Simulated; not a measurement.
# Collinear magnetic orders of TiBr3

Aim: find out whether TiBr3 carries moments, and which collinear order costs least.

Main program and level: unnamed code; PBEsol with U = 3.9 eV on Ti d; plane-wave spin-polarised DFT, collinear, default PAW files, self-consistent single point.

Most raw output is cut from this account.

In doubt: warnings of the run leave room for a lower electronic state (step 2), so energies may not be the lowest and differences between runs may mislead; couplings from runs with rigid moments are approximate, which bears on exchange couplings and what follows from them.

## 1. The structure

It takes space group P-1 (No. 2, triclinic). The conventional cell has a = 6.424 Å, b = 6.438 Å, c = 7.236 Å, α = 63.73°, β = 63.81°, γ = 60.12°. Nearest to Ti lie 6 Br at 2.57 to 2.63 Å. Nearest to Br lie 2 Ti at 2.58 to 2.63 Å. Nearest to Br lie 2 Ti at 2.57 Å. Nearest to Br lie 2 Ti at 2.60 to 2.63 Å. Farther neighbours and most contacts between anions are not listed.

Structure file:

```cif
data_structure
_symmetry_space_group_name_H-M 'P 1'
_symmetry_Int_Tables_number 1
_cell_length_a 6.4240
_cell_length_b 6.4380
_cell_length_c 7.2360
_cell_angle_alpha 63.730
_cell_angle_beta 63.810
_cell_angle_gamma 60.120
_cell_volume 223.10
loop_
_atom_site_label
_atom_site_type_symbol
_atom_site_fract_x
_atom_site_fract_y
_atom_site_fract_z
_atom_site_occupancy
Ti1 Ti 0.33700 0.82550 0.99860 1
Ti2 Ti 0.66300 0.17450 0.00140 1
Br3 Br 0.08110 0.92360 0.75830 1
Br4 Br 0.91890 0.07640 0.24170 1
Br5 Br 0.26160 0.41970 0.24320 1
Br6 Br 0.73840 0.58030 0.75680 1
Br7 Br 0.57580 0.76320 0.24170 1
Br8 Br 0.42420 0.23680 0.75830 1
```

## 2. Run 1 (ferro ++)

The first start has every moment pointing the same way.

input.yaml reads:

```yaml
crystal:
  lattice:
    - [6.424, 0.0, 0.0]
    - [3.2073157082, 5.5822011741, 0.0]
    - [3.1936031364, 1.8587418625, 6.2213884058]
  atoms:
    - { symbol: Ti, position: [0.337, 0.8255, 0.9986], spin: 1.0 }
    - { symbol: Ti, position: [0.663, 0.1745, 0.0014], spin: 1.0 }
    - { symbol: Br, position: [0.0811, 0.9236, 0.7583] }
    - { symbol: Br, position: [0.9189, 0.0764, 0.2417] }
    - { symbol: Br, position: [0.2616, 0.4197, 0.2432] }
    - { symbol: Br, position: [0.7384, 0.5803, 0.7568] }
    - { symbol: Br, position: [0.5758, 0.7632, 0.2417] }
    - { symbol: Br, position: [0.4242, 0.2368, 0.7583] }
magnetization:
  spin_polarized: true
kpoints:
  mp_grid: { grid: [6, 6, 6] }
hamiltonian:
  xc: pbesol
  hubbard:
    sites: [{ species: Ti, l: d, u_eff: 3.9 }]
    projectors: ortho-atomic
scf:
  occupations: { method: fermi_dirac, width: 0.1 }
checkpoint:
  write: ground.run
  compress: false
  write_wavefunctions: false
  write_every: 100000
```

On the command line:

```console
$ dft run input.yaml --threads 4 --pin off --max-ram 8192MiB --backend cpu --events-out ev --progress --plain --runs-dir out
```

Run time: 7.2 min. Hardware: 4 threads of Intel Xeon Platinum 8559C (Emerald Rapids), shared host; peak memory 4.6 GiB; 28 min of CPU time.

Site moment by atom:

| atom | site moment (μB) |
| --- | --- |
| Ti1 | 0.889 |
| Ti2 | 0.889 |
| Br3 | -0.022 |
| Br4 | -0.022 |
| Br5 | -0.020 |
| Br6 | -0.020 |
| Br7 | -0.021 |
| Br8 | -0.021 |

The run ends ferromagnetic, with moments up to 0.889 μB.

## 3. Order 2, typed as antiferro +−

Opposed moments come next; the k mesh has the same density, so that energies compare.

To compare like with like, the orbital state of the lowest run so far is carried over.

input.yaml reads:

```yaml
crystal:
  lattice:
    - [6.424, 0.0, 0.0]
    - [3.2073157082, 5.5822011741, 0.0]
    - [3.1936031364, 1.8587418625, 6.2213884058]
  atoms:
    - { symbol: Ti, position: [0.337, 0.8255, 0.9986], spin: 1.0 }
    - { symbol: Ti, position: [0.663, 0.1745, 0.0014], spin: -1.0 }
    - { symbol: Br, position: [0.0811, 0.9236, 0.7583] }
    - { symbol: Br, position: [0.9189, 0.0764, 0.2417] }
    - { symbol: Br, position: [0.2616, 0.4197, 0.2432] }
    - { symbol: Br, position: [0.7384, 0.5803, 0.7568] }
    - { symbol: Br, position: [0.5758, 0.7632, 0.2417] }
    - { symbol: Br, position: [0.4242, 0.2368, 0.7583] }
magnetization:
  spin_polarized: true
kpoints:
  mp_grid: { grid: [6, 6, 6] }
hamiltonian:
  xc: pbesol
  hubbard:
    occupation_matrices:
      a0_more:
        matrix:
          - [0.1411, 0.1105, 0.0356, 0.1661, -0.0414]
          - [0.1105, 0.4973, 0.0665, 0.2676, -0.0919]
          - [0.0356, 0.0665, 0.2379, 0.0946, 0.0521]
          - [0.1661, 0.2676, 0.0946, 0.7023, -0.1456]
          - [-0.0414, -0.0919, 0.0521, -0.1456, 0.1767]
      a0_less:
        matrix:
          - [0.0716, -0.0058, 0.0025, -0.0023, 0.0023]
          - [-0.0058, 0.1912, -0.0019, -0.0915, 0.0042]
          - [0.0025, -0.0019, 0.1854, -0.004, 0.0711]
          - [-0.0023, -0.0915, -0.004, 0.1223, 0.0]
          - [0.0023, 0.0042, 0.0711, 0.0, 0.1223]
      a1_more:
        matrix:
          - [0.1411, 0.1105, 0.0356, 0.1661, -0.0414]
          - [0.1105, 0.4973, 0.0665, 0.2676, -0.0919]
          - [0.0356, 0.0665, 0.2379, 0.0946, 0.0521]
          - [0.1661, 0.2676, 0.0946, 0.7023, -0.1456]
          - [-0.0414, -0.0919, 0.0521, -0.1456, 0.1767]
      a1_less:
        matrix:
          - [0.0716, -0.0058, 0.0025, -0.0023, 0.0023]
          - [-0.0058, 0.1912, -0.0019, -0.0915, 0.0042]
          - [0.0025, -0.0019, 0.1854, -0.004, 0.0711]
          - [-0.0023, -0.0915, -0.004, 0.1223, 0.0]
          - [0.0023, 0.0042, 0.0711, 0.0, 0.1223]
    sites:
      - { site: 0, l: d, u_eff: 3.9, starting_ns: [{ spin: up, occupation_matrix: a0_more }, { spin: down, occupation_matrix: a0_less }] }
      - { site: 1, l: d, u_eff: 3.9, starting_ns: [{ spin: up, occupation_matrix: a1_less }, { spin: down, occupation_matrix: a1_more }] }
    projectors: ortho-atomic
scf:
  occupations: { method: fermi_dirac, width: 0.1 }
  lower_state_search: "off"
checkpoint:
  write: ground.run
  compress: false
  write_wavefunctions: false
  write_every: 100000
```

Elapsed: 4.9 min, on 4 threads; peak memory 4.4 GiB.

Residual by cycle:

cycle, log10 residual and a bar from the least value:
```
        1        0.9 ##############################
        6       -2.5 ##################
       10       -5.1 #########
       15       -5.1 ##########
       20       -3.7 ##############
       24       -3.8 ##############
       29       -3.8 ##############
       33       -5.8 #######
       38       -4.5 ############
       43       -5.9 #######
       47       -4.4 ############
       52       -7.9
```

The run was cut off at its time limit.

After 52 cycles the residual stands at 1.2e-8.

The program's message: “Error: SIGTERM received: cancelled by the caller after 52 completed SCF iterations”

## 4. Start 3: antiferro q=(0,1/2,1/2) +−+−

Wavevectors q are in fractions of the reciprocal vectors of the first cell as typed.

The shells start from the occupation matrices of the lowest run so far, in the hope that the orders share one orbital state.

The cell is doubled to 16 atoms to hold this order.

Changes to input.yaml since step 3:

```diff
@@ -3,13 +3,21 @@
     - [6.424, 0.0, 0.0]
-    - [3.2073157082, 5.5822011741, 0.0]
-    - [3.1936031364, 1.8587418625, 6.2213884058]
+    - [6.4146314164, 11.1644023482, 0.0]
+    - [6.4009188446, 7.4409430366, 6.2213884058]
   atoms:
-    - { symbol: Ti, position: [0.337, 0.8255, 0.9986], spin: 1.0 }
-    - { symbol: Ti, position: [0.663, 0.1745, 0.0014], spin: -1.0 }
-    - { symbol: Br, position: [0.0811, 0.9236, 0.7583] }
-    - { symbol: Br, position: [0.9189, 0.0764, 0.2417] }
-    - { symbol: Br, position: [0.2616, 0.4197, 0.2432] }
-    - { symbol: Br, position: [0.7384, 0.5803, 0.7568] }
-    - { symbol: Br, position: [0.5758, 0.7632, 0.2417] }
-    - { symbol: Br, position: [0.4242, 0.2368, 0.7583] }
+    - { symbol: Ti, position: [0.337, 0.91345, 0.9986], spin: 1.0 }
+    - { symbol: Ti, position: [0.337, 0.41345, 0.9986], spin: -1.0 }
+    - { symbol: Ti, position: [0.663, 0.08655, 0.0014], spin: 1.0 }
+    - { symbol: Ti, position: [0.663, 0.58655, 0.0014], spin: -1.0 }
+    - { symbol: Br, position: [0.0811, 0.08265, 0.7583] }
+    - { symbol: Br, position: [0.0811, 0.58265, 0.7583] }
+    - { symbol: Br, position: [0.9189, 0.91735, 0.2417] }
+    - { symbol: Br, position: [0.9189, 0.41735, 0.2417] }
+    - { symbol: Br, position: [0.2616, 0.08825, 0.2432] }
+    - { symbol: Br, position: [0.2616, 0.58825, 0.2432] }
+    - { symbol: Br, position: [0.7384, 0.91175, 0.7568] }
+    - { symbol: Br, position: [0.7384, 0.41175, 0.7568] }
+    - { symbol: Br, position: [0.5758, 0.26075, 0.2417] }
+    - { symbol: Br, position: [0.5758, 0.76075, 0.2417] }
+    - { symbol: Br, position: [0.4242, 0.73925, 0.7583] }
+    - { symbol: Br, position: [0.4242, 0.23925, 0.7583] }
 magnetization:
@@ -17,3 +25,3 @@
 kpoints:
-  mp_grid: { grid: [6, 6, 6] }
+  mp_grid: { grid: [6, 3, 6] }
 hamiltonian:
@@ -52,3 +60,5 @@
       - { site: 0, l: d, u_eff: 3.9, starting_ns: [{ spin: up, occupation_matrix: a0_more }, { spin: down, occupation_matrix: a0_less }] }
-      - { site: 1, l: d, u_eff: 3.9, starting_ns: [{ spin: up, occupation_matrix: a1_less }, { spin: down, occupation_matrix: a1_more }] }
+      - { site: 1, l: d, u_eff: 3.9, starting_ns: [{ spin: up, occupation_matrix: a0_less }, { spin: down, occupation_matrix: a0_more }] }
+      - { site: 2, l: d, u_eff: 3.9, starting_ns: [{ spin: up, occupation_matrix: a1_more }, { spin: down, occupation_matrix: a1_less }] }
+      - { site: 3, l: d, u_eff: 3.9, starting_ns: [{ spin: up, occupation_matrix: a1_less }, { spin: down, occupation_matrix: a1_more }] }
     projectors: ortho-atomic
```

Run time: 99 s. Hardware: 4 threads; peak memory 3.6 GiB; 6.5 min of CPU time.

Site moment by atom:

| atom | site moment (μB) |
| --- | --- |
| Ti1 | 0.876 |
| Ti2 | -0.876 |
| Ti3 | 0.876 |
| Ti4 | -0.876 |
| Br5 | -0.022 |
| Br6 | 0.022 |
| Br7 | -0.022 |
| Br8 | 0.022 |
| Br9 | 0.001 |
| Br10 | -0.001 |
| Br11 | 0.001 |
| Br12 | -0.001 |
| Br13 | 0.021 |
| Br14 | -0.021 |
| Br15 | 0.021 |
| Br16 | -0.021 |

The run ends antiferromagnetic, with moments up to 0.876 μB, 0.816 meV an atom below the first run in free energy.

## 5. Run 4 (antiferro q=(1/2,1/2,0) +−+−)

The shells start from the occupation matrices of the lowest run so far, in the hope that the orders share one orbital state.

This order needs a doubled cell of 16 atoms.

This run holds the same structure in another cell (a 6.424 → 12.848 Å, b 12.876 → 11.132 Å, c 11.621 → 7.236 Å, α 33.9 → 59.3°, β 56.6 → 63.8°, γ 60.1 → 30.1°).

input.yaml reads:

```yaml
crystal:
  lattice:
    - [12.848, 0.0, 0.0]
    - [9.6313157082, 5.5822011741, 0.0]
    - [3.1936031364, 1.8587418625, 6.2213884058]
  atoms:
    - { symbol: Ti, position: [0.75575, 0.8255, 0.9986], spin: 1.0 }
    - { symbol: Ti, position: [0.25575, 0.8255, 0.9986], spin: -1.0 }
    - { symbol: Ti, position: [0.24425, 0.1745, 0.0014], spin: 1.0 }
    - { symbol: Ti, position: [0.74425, 0.1745, 0.0014], spin: -1.0 }
    - { symbol: Br, position: [0.57875, 0.9236, 0.7583] }
    - { symbol: Br, position: [0.07875, 0.9236, 0.7583] }
    - { symbol: Br, position: [0.42125, 0.0764, 0.2417] }
    - { symbol: Br, position: [0.92125, 0.0764, 0.2417] }
    - { symbol: Br, position: [0.92095, 0.4197, 0.2432] }
    - { symbol: Br, position: [0.42095, 0.4197, 0.2432] }
    - { symbol: Br, position: [0.07905, 0.5803, 0.7568] }
    - { symbol: Br, position: [0.57905, 0.5803, 0.7568] }
    - { symbol: Br, position: [0.9063, 0.7632, 0.2417] }
    - { symbol: Br, position: [0.4063, 0.7632, 0.2417] }
    - { symbol: Br, position: [0.0937, 0.2368, 0.7583] }
    - { symbol: Br, position: [0.5937, 0.2368, 0.7583] }
magnetization:
  spin_polarized: true
kpoints:
  mp_grid: { grid: [3, 6, 6] }
hamiltonian:
  xc: pbesol
  hubbard:
    occupation_matrices:
      a0_more:
        matrix:
          - [0.2466, 0.1919, 0.0132, 0.2812, -0.0167]
          - [0.1919, 0.4839, 0.0142, 0.2436, -0.0199]
          - [0.0132, 0.0142, 0.2128, 0.0197, 0.0746]
          - [0.2812, 0.2436, 0.0197, 0.6603, -0.0315]
          - [-0.0167, -0.0199, 0.0746, -0.0315, 0.1451]
      a0_less:
        matrix:
          - [0.0709, -0.0037, 0.0009, -0.0067, 0.0006]
          - [-0.0037, 0.1978, -0.0003, -0.0942, 0.0012]
          - [0.0009, -0.0003, 0.1825, -0.001, 0.0702]
          - [-0.0067, -0.0942, -0.001, 0.1248, 0.0]
          - [0.0006, 0.0012, 0.0702, 0.0, 0.1246]
      a1_more:
        matrix:
          - [0.2466, 0.1919, 0.0132, 0.2812, -0.0167]
          - [0.1919, 0.4839, 0.0142, 0.2436, -0.0199]
          - [0.0132, 0.0142, 0.2128, 0.0197, 0.0746]
          - [0.2812, 0.2436, 0.0197, 0.6603, -0.0315]
          - [-0.0167, -0.0199, 0.0746, -0.0315, 0.1451]
      a1_less:
        matrix:
          - [0.0709, -0.0037, 0.0009, -0.0067, 0.0006]
          - [-0.0037, 0.1978, -0.0003, -0.0942, 0.0012]
          - [0.0009, -0.0003, 0.1825, -0.001, 0.0702]
          - [-0.0067, -0.0942, -0.001, 0.1248, 0.0]
          - [0.0006, 0.0012, 0.0702, 0.0, 0.1246]
    sites:
      - { site: 0, l: d, u_eff: 3.9, starting_ns: [{ spin: up, occupation_matrix: a0_more }, { spin: down, occupation_matrix: a0_less }] }
      - { site: 1, l: d, u_eff: 3.9, starting_ns: [{ spin: up, occupation_matrix: a0_less }, { spin: down, occupation_matrix: a0_more }] }
      - { site: 2, l: d, u_eff: 3.9, starting_ns: [{ spin: up, occupation_matrix: a1_more }, { spin: down, occupation_matrix: a1_less }] }
      - { site: 3, l: d, u_eff: 3.9, starting_ns: [{ spin: up, occupation_matrix: a1_less }, { spin: down, occupation_matrix: a1_more }] }
    projectors: ortho-atomic
scf:
  occupations: { method: fermi_dirac, width: 0.1 }
  lower_state_search: "off"
checkpoint:
  write: ground.run
  compress: false
  write_wavefunctions: false
  write_every: 100000
```

It took 4.9 min on 4 threads; peak memory 6.3 GiB.

Residual by cycle:

cycle, log10 residual and a bar from the least value:
```
        1        1.2 ##############################
        7       -2.6 ###############
       12       -5.1 ######
       18       -4.1 ##########
       24       -4.9 #######
       30       -3.7 ###########
       35       -5.7 ####
       41       -6.6 
       47       -5.5 ####
       53       -5.7 ####
       58       -4.9 #######
       64       -5.8 ###
```

The run was cut off at its time limit.

After 64 cycles the residual stands at 1.6e-6.

The program's message: “Error: SIGTERM received: cancelled by the caller after 64 completed SCF iterations”

## 6. Run 5 (ferro ++)

A self-consistent run from these starting moments shows which magnetic state they lead to.

The same order again, its shells started from the orbital state of the lowest run.

input.yaml reads:

```yaml
crystal:
  lattice:
    - [6.424, 0.0, 0.0]
    - [3.2073157082, 5.5822011741, 0.0]
    - [3.1936031364, 1.8587418625, 6.2213884058]
  atoms:
    - { symbol: Ti, position: [0.337, 0.8255, 0.9986], spin: 1.0 }
    - { symbol: Ti, position: [0.663, 0.1745, 0.0014], spin: 1.0 }
    - { symbol: Br, position: [0.0811, 0.9236, 0.7583] }
    - { symbol: Br, position: [0.9189, 0.0764, 0.2417] }
    - { symbol: Br, position: [0.2616, 0.4197, 0.2432] }
    - { symbol: Br, position: [0.7384, 0.5803, 0.7568] }
    - { symbol: Br, position: [0.5758, 0.7632, 0.2417] }
    - { symbol: Br, position: [0.4242, 0.2368, 0.7583] }
magnetization:
  spin_polarized: true
kpoints:
  mp_grid: { grid: [6, 6, 6] }
hamiltonian:
  xc: pbesol
  hubbard:
    occupation_matrices:
      a0_more:
        matrix:
          - [0.2466, 0.1919, 0.0132, 0.2812, -0.0167]
          - [0.1919, 0.4839, 0.0142, 0.2436, -0.0199]
          - [0.0132, 0.0142, 0.2128, 0.0197, 0.0746]
          - [0.2812, 0.2436, 0.0197, 0.6603, -0.0315]
          - [-0.0167, -0.0199, 0.0746, -0.0315, 0.1451]
      a0_less:
        matrix:
          - [0.0709, -0.0037, 0.0009, -0.0067, 0.0006]
          - [-0.0037, 0.1978, -0.0003, -0.0942, 0.0012]
          - [0.0009, -0.0003, 0.1825, -0.001, 0.0702]
          - [-0.0067, -0.0942, -0.001, 0.1248, 0.0]
          - [0.0006, 0.0012, 0.0702, 0.0, 0.1246]
      a1_more:
        matrix:
          - [0.2466, 0.1919, 0.0132, 0.2812, -0.0167]
          - [0.1919, 0.4839, 0.0142, 0.2436, -0.0199]
          - [0.0132, 0.0142, 0.2128, 0.0197, 0.0746]
          - [0.2812, 0.2436, 0.0197, 0.6603, -0.0315]
          - [-0.0167, -0.0199, 0.0746, -0.0315, 0.1451]
      a1_less:
        matrix:
          - [0.0709, -0.0037, 0.0009, -0.0067, 0.0006]
          - [-0.0037, 0.1978, -0.0003, -0.0942, 0.0012]
          - [0.0009, -0.0003, 0.1825, -0.001, 0.0702]
          - [-0.0067, -0.0942, -0.001, 0.1248, 0.0]
          - [0.0006, 0.0012, 0.0702, 0.0, 0.1246]
    sites:
      - { site: 0, l: d, u_eff: 3.9, starting_ns: [{ spin: up, occupation_matrix: a0_more }, { spin: down, occupation_matrix: a0_less }] }
      - { site: 1, l: d, u_eff: 3.9, starting_ns: [{ spin: up, occupation_matrix: a1_more }, { spin: down, occupation_matrix: a1_less }] }
    projectors: ortho-atomic
scf:
  occupations: { method: fermi_dirac, width: 0.1 }
  lower_state_search: "off"
checkpoint:
  write: ground.run
  compress: false
  write_wavefunctions: false
  write_every: 100000
```

The job ended after 3.6 min (4 threads; peak memory 4.5 GiB; 14 min of CPU time).

The run ends ferromagnetic, with moments up to 0.890 μB.

It ends on the same state as the earlier run of this order.

## 7. Energies of the orders

Lowest of the starts tried; no proof of the ground state. Ranking, by row:

| typed order | final state | order kept | energy over the lowest (meV an atom) | energy (meV a magnetic atom) | largest moment (μB) | net moment (μB a cell) | atoms |
| --- | --- | --- | --- | --- | --- | --- | --- |
| antiferro q=(0,1/2,1/2) +-+- | antiferromagnetic | yes | 0 | 0 | 0.876 | 0 | 16 |
| ferro ++ | ferromagnetic | yes | 0.816 | 3.266 | 0.889 | 2 | 8 |

## 8. Outcome

| Item | Value |
| --- | --- |
| lowest state found | antiferromagnetic (typed antiferro q=(0,1/2,1/2) +−+−) |
| largest site moment in that state | 0.876 μB |
| net moment a cell in that state | 0 μB |
| next state | ferromagnetic, 3.27 meV a magnetic atom higher |

In words: Of the runs that finished, the antiferromagnetic state from the start «antiferro q=(0,1/2,1/2) +−+−» lies lowest, with moments up to 0.876 μB, 3.3 meV a magnetic atom below the next, a ferromagnetic state. The moments on Ti change by no more than 2 % between the orders, so they keep their size. A coupling run on the lowest state with moments reads a negative rotation (-0.42 meV a cell at q = (0.00, 0.00, -0.50) of its cell, a point of a coarse mesh), so another order, collinear or not, may lie lower; for orders in the ranking the self-consistent energies outweigh this reading. Not in the ranking, since the run did not finish: «antiferro +−» and «antiferro q=(1/2,1/2,0) +−+−».

Caveats: Only 2 distinct end states were reached, which is no proof of the ground state: further patterns and wavevectors are not in the ranking. The cell is a database entry; whether it is the phase that this substance takes at low temperature was not checked, so the results belong to this structure alone. The program's own search for lower states was off in the run that this rests on.

[Logs and program files are shortened in this print: banners, set-up blocks, solver, clock and traceback lines can be left out without a mark of their own.]

[Logs are printed without paths, hosts, clocks, repeated set-up lines and the standing remarks that a program may print on its own settings, such as how far it seeks lower states.]

[Hosts, paths, dates, database ids (printed as entryN), source tags and the programs' standing remarks are cut or masked in the printed files.]

[Where a cell is said to come from a database of computed structures, the database is the Materials Project.]
